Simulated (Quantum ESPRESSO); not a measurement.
# Magnetic state of LaMnO3 from several starts

Wanted: the moments of LaMnO3 and the energy of each order that was tried.

Calculated with Quantum ESPRESSO 7.5; LDA with U = 4 eV on Mn d (ortho-atomic projectors); plane waves with GBRV 1.5 LDA potentials, no spin-orbit coupling.

## 1. Set-up

Symmetry: R-3c, No. 167, trigonal system. The conventional cell has a = 5.501 Å, b = 5.501 Å, c = 13.276 Å, α = 90.00°, β = 90.00°, γ = 120.00°. Nearest to La lie 12 O at 2.44 to 3.06 Å. Nearest to Mn lie 6 O at 1.96 Å. O has 2 Mn at 1.96 Å and 4 La at 2.44 to 3.06 Å nearest. Farther neighbours and most contacts between anions are not listed.

The cell comes from the Crystallography Open Database.

## 2. Start 1: ferro ++

The signs are those of the starting moments on the seeded atoms, the atoms that are given a moment.

pw.in reads:

```
&CONTROL
  calculation = 'scf'
  prefix = 'pwscf'
  outdir = './tmp'
  pseudo_dir = './pseudo'
  disk_io = 'nowf'
/
&SYSTEM
  ibrav = 0
  nat = 10
  ntyp = 3
  ecutwfc = 40
  ecutrho = 280
  nbnd = 62
  occupations = 'smearing'
  smearing = 'fd'
  degauss = 0.00367493
  nspin = 2
  starting_magnetization(1) = 0
  starting_magnetization(2) = 0.3
  starting_magnetization(3) = 0
/
&ELECTRONS
  conv_thr = 2d-08
  electron_maxstep = 150
  mixing_beta = 0.3
/
ATOMIC_SPECIES
La    138.9055 la_lda_v1.uspp.F.UPF
Mn     54.9380 mn_lda_v1.5.uspp.F.UPF
O      15.9990 o_lda_v1.2.uspp.F.UPF
CELL_PARAMETERS angstrom
   2.7504000000    1.5879441804    4.4253333333
  -2.7504000000    1.5879441804    4.4253333333
   0.0000000000   -3.1758883608    4.4253333333
ATOMIC_POSITIONS crystal
La      0.7500000000    0.7500000000    0.7500000000
La      0.2500000000    0.2500000000    0.2500000000
Mn      0.0000000000    0.0000000000    0.0000000000
Mn      0.5000000000    0.5000000000    0.5000000000
O       0.8067000000    0.6933000000    0.2500000000
O       0.2500000000    0.8067000000    0.6933000000
O       0.6933000000    0.2500000000    0.8067000000
O       0.1933000000    0.3067000000    0.7500000000
O       0.7500000000    0.1933000000    0.3067000000
O       0.3067000000    0.7500000000    0.1933000000
K_POINTS automatic
4 4 4 0 0 0
HUBBARD {ortho-atomic}
U Mn-3d 4.0000
```

Started as:

```console
$ OMP_NUM_THREADS=1 mpirun -n 4 pw.x -nk 4 -in pw.in > pw.out
```

Output:

```text
Program PWSCF v.7.5 starts

     Message from routine setup:
     using ibrav=0 with symmetry is DISCOURAGED, use correct ibrav instead

     K-points division:     npool     =       4
     Subspace diagonalization in iterative solution of the eigenvalue problem:

     G-vector sticks info
     --------------------
     sticks:   dense  smooth     PW     G-vecs:    dense   smooth      PW
     Sum        2061    1167    349                61977    26739    4297

     Using Slab Decomposition

     bravais-lattice index     =            0
     lattice parameter (alat)  =      10.2933  a.u.
     unit-cell volume          =     782.5731 (a.u.)^3
     number of atoms/cell      =           10
     number of atomic types    =            3
     number of electrons       =        88.00
     number of Kohn-Sham states=           62
     kinetic-energy cutoff     =      40.0000  Ry
     charge density cutoff     =     280.0000  Ry
     scf convergence threshold =      2.0E-08
     mixing beta               =       0.3000
     number of iterations used =            8  plain     mixing
     Exchange-correlation= SLA  PZ   NOGX NOGC
                           (   1   1   0   0   0   0   0)
     Hubbard projectors: ortho-atomic
     Hubbard parameters of DFT+U (Dudarev formulation) in eV:
     U(Mn-3d) =  4.0000

     Internal variables: lda_plus_u =T, lda_plus_u_kind = 0

     Internal variables: orbital_resolved =F, hub_pot_fix =F, apply_U = F

     celldm(1)=  10.293344  celldm(2)=   0.000000  celldm(3)=   0.000000
     celldm(4)=   0.000000  celldm(5)=   0.000000  celldm(6)=   0.000000

     crystal axes: (cart. coord. in units of alat)
               a(1) = (   0.504938   0.291526   0.812435 )
               a(2) = (  -0.504938   0.291526   0.812435 )
               a(3) = (   0.000000  -0.583052   0.812435 )

     reciprocal axes: (cart. coord. in units 2 pi/alat)
               b(1) = (  0.990220  0.571704  0.410289 )
               b(2) = ( -0.990220  0.571704  0.410289 )
               b(3) = ( -0.000000 -1.143408  0.410289 )

     PseudoPot. # 1 for La read from file:
     la_lda_v1.uspp.F.UPF
     Pseudo is Ultrasoft + core correction, Zval = 11.0
     Generated by new atomic code, or converted to UPF format
     Using radial grid of  995 points,  8 beta functions with:
                l(1) =   0
                l(2) =   0
                l(3) =   1
                l(4) =   1
                l(5) =   2
                l(6) =   2
                l(7) =   3
                l(8) =   3
     Q(r) pseudized with  8 coefficients,  rinner =    1.700   1.700   1.700
                                                       1.700   1.700   1.700
                                                       1.700

     PseudoPot. # 2 for Mn read from file:
     mn_lda_v1.5.uspp.F.UPF
     Pseudo is Ultrasoft + core correction, Zval = 15.0
     Generated by new atomic code, or converted to UPF format
     Using radial grid of  859 points,  6 beta functions with:
                l(1) =   0
                l(2) =   0
                l(3) =   1
                l(4) =   1
                l(5) =   2
                l(6) =   2
     Q(r) pseudized with  8 coefficients,  rinner =    0.950   0.950   0.950
                                                       0.950   0.950

     PseudoPot. # 3 for O  read from file:
     o_lda_v1.2.uspp.F.UPF
     Pseudo is Ultrasoft + core correction, Zval =  6.0
     Generated by new atomic code, or converted to UPF format
     Using radial grid of  737 points,  5 beta functions with:
                l(1) =   0
                l(2) =   0
                l(3) =   1
                l(4) =   1
                l(5) =   2
     Q(r) pseudized with  8 coefficients,  rinner =    0.900   0.900   0.900
                                                       0.900   0.900

     atomic species   valence    mass     pseudopotential
     La               11.00   138.90550     La( 1.00)
     Mn               15.00    54.93800     Mn( 1.00)
     O                 6.00    15.99900     O ( 1.00)

     Starting magnetic structure
     atomic species   magnetization
     La              0.000
     Mn              0.300
     O               0.000

     12 Sym. Ops., with inversion, found ( 6 have fractional translation)

   Cartesian axes

     site n.     atom                  positions (alat units)
         1        La     tau(   1) = (  -0.0000000   0.0000000   1.8279777  )
         2        La     tau(   2) = (   0.0000000   0.0000000   0.6093259  )
         3        Mn     tau(   3) = (   0.0000000   0.0000000   0.0000000  )
         4        Mn     tau(   4) = (   0.0000000   0.0000000   1.2186518  )
         5        O      tau(   5) = (   0.0572600   0.2915262   1.4217604  )
         6        O      tau(   6) = (  -0.2810991  -0.0961745   1.4217604  )
         7        O      tau(   7) = (   0.2238391  -0.1953517   1.4217604  )
         8        O      tau(   8) = (  -0.0572600  -0.2915262   1.0155432  )
         9        O      tau(   9) = (   0.2810991   0.0961745   1.0155432  )
        10        O      tau(  10) = (  -0.2238391   0.1953517   1.0155432  )

     number of k points=    13  Fermi-Dirac smearing, width (Ry)=  0.0037
                       cart. coord. in units 2pi/alat
        k(    1) = (   0.0000000   0.0000000   0.0000000), wk =   0.0156250
        k(    2) = (  -0.0000000  -0.2858519   0.1025724), wk =   0.0937500
        k(    3) = (   0.0000000   0.5717039  -0.2051447), wk =   0.0468750
        k(    4) = (  -0.2475550  -0.1429260   0.2051447), wk =   0.0937500
        k(    5) = (  -0.2475550   0.7146298  -0.1025724), wk =   0.1875000
        [... 8 further k-points ...]

     Dense  grid:    61977 G-vectors     FFT dimensions: (  60,  60,  60)

     Smooth grid:    26739 G-vectors     FFT dimensions: (  48,  48,  48)

     Check: negative core charge=   -0.000026
     Generating pointlists ...
     new r_m :   0.1847 (alat units)  1.9008 (a.u.) for type    1
     new r_m :   0.1485 (alat units)  1.5281 (a.u.) for type    2
     new r_m :   0.1485 (alat units)  1.5281 (a.u.) for type    3

     Initial potential from superposition of free atoms

     starting charge      86.9426, renormalised to      88.0000

     negative rho (up, down):  8.433E-02 8.448E-02

     STARTING HUBBARD OCCUPATIONS:

     =================== HUBBARD OCCUPATIONS ===================
     ------------------------ ATOM    3 ------------------------
     Tr[ns(  3)] (up, down, total) =   5.00000  0.00000  5.00000
     Atomic magnetic moment for atom   3 =   5.00000
     [... lines left out ...]
     ------------------------ ATOM    4 ------------------------
     Tr[ns(  4)] (up, down, total) =   5.00000  0.00000  5.00000
     Atomic magnetic moment for atom   4 =   5.00000
     [... lines left out ...]
     Number of occupied Hubbard levels =   10.0000

     Atomic wfc used for Hubbard projectors are orthogonalized

     Starting wfcs are   90 randomized atomic wfcs

     Self-consistent Calculation

     iteration #  1     ecut=    40.00 Ry     beta= 0.30
     Davidson diagonalization with overlap
     ethr =  1.00E-02,  avg # of iterations =  2.0

     =================== HUBBARD OCCUPATIONS ===================
     ------------------------ ATOM    3 ------------------------
     Tr[ns(  3)] (up, down, total) =   4.26009  0.29548  4.55557
     Atomic magnetic moment for atom   3 =   3.96461
     [... lines left out ...]
     ------------------------ ATOM    4 ------------------------
     Tr[ns(  4)] (up, down, total) =   4.26009  0.29548  4.55557
     Atomic magnetic moment for atom   4 =   3.96461
     [... lines left out ...]
     Number of occupied Hubbard levels =    9.1111

     negative rho (up, down):  8.171E-02 8.237E-02

     total energy              =    -820.71155683 Ry
     estimated scf accuracy    <       2.94554886 Ry

     total magnetization       =     8.00 Bohr mag/cell
     absolute magnetization    =     8.35 Bohr mag/cell

     iteration #  2     ecut=    40.00 Ry     beta= 0.30
     Davidson diagonalization with overlap
     ethr =  3.35E-03,  avg # of iterations =  2.7

     negative rho (up, down):  7.753E-02 7.697E-02

     total energy              =    -821.29719653 Ry
     estimated scf accuracy    <       0.09897981 Ry

     total magnetization       =     8.00 Bohr mag/cell
     absolute magnetization    =     8.67 Bohr mag/cell

     iteration #  3     ecut=    40.00 Ry     beta= 0.30
     Davidson diagonalization with overlap
     ethr =  1.12E-04,  avg # of iterations =  8.3

     negative rho (up, down):  6.687E-02 6.896E-02

     total energy              =    -821.30909216 Ry
     estimated scf accuracy    <       0.07407590 Ry

     total magnetization       =     8.00 Bohr mag/cell
     absolute magnetization    =     8.48 Bohr mag/cell

     [... further iterations left out ...]

     iteration #  9     ecut=    40.00 Ry     beta= 0.30
     Davidson diagonalization with overlap
     c_bands:  1 eigenvalues not converged
     ethr =  2.40E-08,  avg # of iterations =  3.9

     negative rho (up, down):  6.329E-02 6.683E-02

     total energy              =    -821.32756279 Ry
     estimated scf accuracy    <       0.00000191 Ry

     total magnetization       =     8.00 Bohr mag/cell
     absolute magnetization    =     8.48 Bohr mag/cell

     iteration # 10     ecut=    40.00 Ry     beta= 0.30
     Davidson diagonalization with overlap
     ethr =  2.17E-09,  avg # of iterations =  4.0

     negative rho (up, down):  6.330E-02 6.683E-02

     total energy              =    -821.32756336 Ry
     estimated scf accuracy    <       0.00000067 Ry

     total magnetization       =     8.00 Bohr mag/cell
     absolute magnetization    =     8.48 Bohr mag/cell

     iteration # 11     ecut=    40.00 Ry     beta= 0.30
     Davidson diagonalization with overlap
     ethr =  7.60E-10,  avg # of iterations =  4.0

     negative rho (up, down):  6.332E-02 6.683E-02

     total energy              =    -821.32756357 Ry
     estimated scf accuracy    <       0.00000022 Ry

     total magnetization       =     8.00 Bohr mag/cell
     absolute magnetization    =     8.48 Bohr mag/cell

     iteration # 12     ecut=    40.00 Ry     beta= 0.30
     Davidson diagonalization with overlap
     ethr =  2.46E-10,  avg # of iterations =  2.8

     negative rho (up, down):  6.332E-02 6.683E-02

     Magnetic moment per site  (integrated on atomic sphere of radius R)
     atom   1 (R=0.185)  charge=  6.4243  magn=  0.0148
     atom   2 (R=0.185)  charge=  6.4243  magn=  0.0148
     atom   3 (R=0.148)  charge= 11.9563  magn=  3.4247
     atom   4 (R=0.148)  charge= 11.9563  magn=  3.4247
     atom   5 (R=0.148)  charge=  5.3983  magn= -0.0015
     atom   6 (R=0.148)  charge=  5.3983  magn= -0.0015
     atom   7 (R=0.148)  charge=  5.3983  magn= -0.0015
     atom   8 (R=0.148)  charge=  5.3983  magn= -0.0015
     atom   9 (R=0.148)  charge=  5.3983  magn= -0.0015
     atom  10 (R=0.148)  charge=  5.3983  magn= -0.0015

     End of self-consistent calculation

     =================== HUBBARD OCCUPATIONS ===================
     ------------------------ ATOM    3 ------------------------
     Tr[ns(  3)] (up, down, total) =   4.51932  0.61648  5.13580
     Atomic magnetic moment for atom   3 =   3.90284
     [... lines left out ...]
     ------------------------ ATOM    4 ------------------------
     Tr[ns(  4)] (up, down, total) =   4.51932  0.61648  5.13580
     Atomic magnetic moment for atom   4 =   3.90284
     [... lines left out ...]
     Number of occupied Hubbard levels =   10.2716

     [... lines left out ...]
     the Fermi energy is    14.1876 ev

!    total energy              =    -821.32756360 Ry
     estimated scf accuracy    <          4.2E-09 Ry
     smearing contrib. (-TS)   =      -0.00164176 Ry
     internal energy E=F+TS    =    -821.32592184 Ry

     The total energy is F=E-TS. E is the sum of the following terms:
     one-electron contribution =    -290.54213375 Ry
     hartree contribution      =     202.56427801 Ry
     xc contribution           =    -194.20987955 Ry
     ewald contribution        =    -539.40186366 Ry
     Hubbard energy            =       0.26367712 Ry

     total magnetization       =     8.00 Bohr mag/cell
     absolute magnetization    =     8.48 Bohr mag/cell

     convergence has been achieved in  12 iterations

=------------------------------------------------------------------------------=
   JOB DONE.
=------------------------------------------------------------------------------=
```

Wall time 51 s (4 MPI ranks of Intel Xeon Platinum 8488C (Sapphire Rapids), shared host); peak memory 0.75 GiB.

Spin moment in the atom's sphere by atom:

| atom | spin moment in the atom's sphere (μB) |
| --- | --- |
| La1 | 0.01 |
| La2 | 0.01 |
| Mn3 | 3.42 |
| Mn4 | 3.42 |
| O5 | 0.00 |
| O6 | 0.00 |
| O7 | 0.00 |
| O8 | 0.00 |
| O9 | 0.00 |
| O10 | 0.00 |

Read from the output:

```
smearing term TS       : 0.02234 eV
magnetization          : 8 μB
absolute magnetization : 8.484 μB
final state            : ferromagnetic
```

[end of part 1 of 2]

[Logs and program files are shortened in this print: banners, set-up blocks, solver, clock and traceback lines can be left out without a mark of their own.]

[Logs are printed without paths, hosts, clocks, repeated set-up lines and the standing remarks that a program may print on its own settings, such as how far it seeks lower states.]

[Hosts, paths, dates, database ids (printed as entryN), source tags and the programs' standing remarks are cut or masked in the printed files.]

[Where a cell is said to come from a database of computed structures, the database is the Materials Project.]
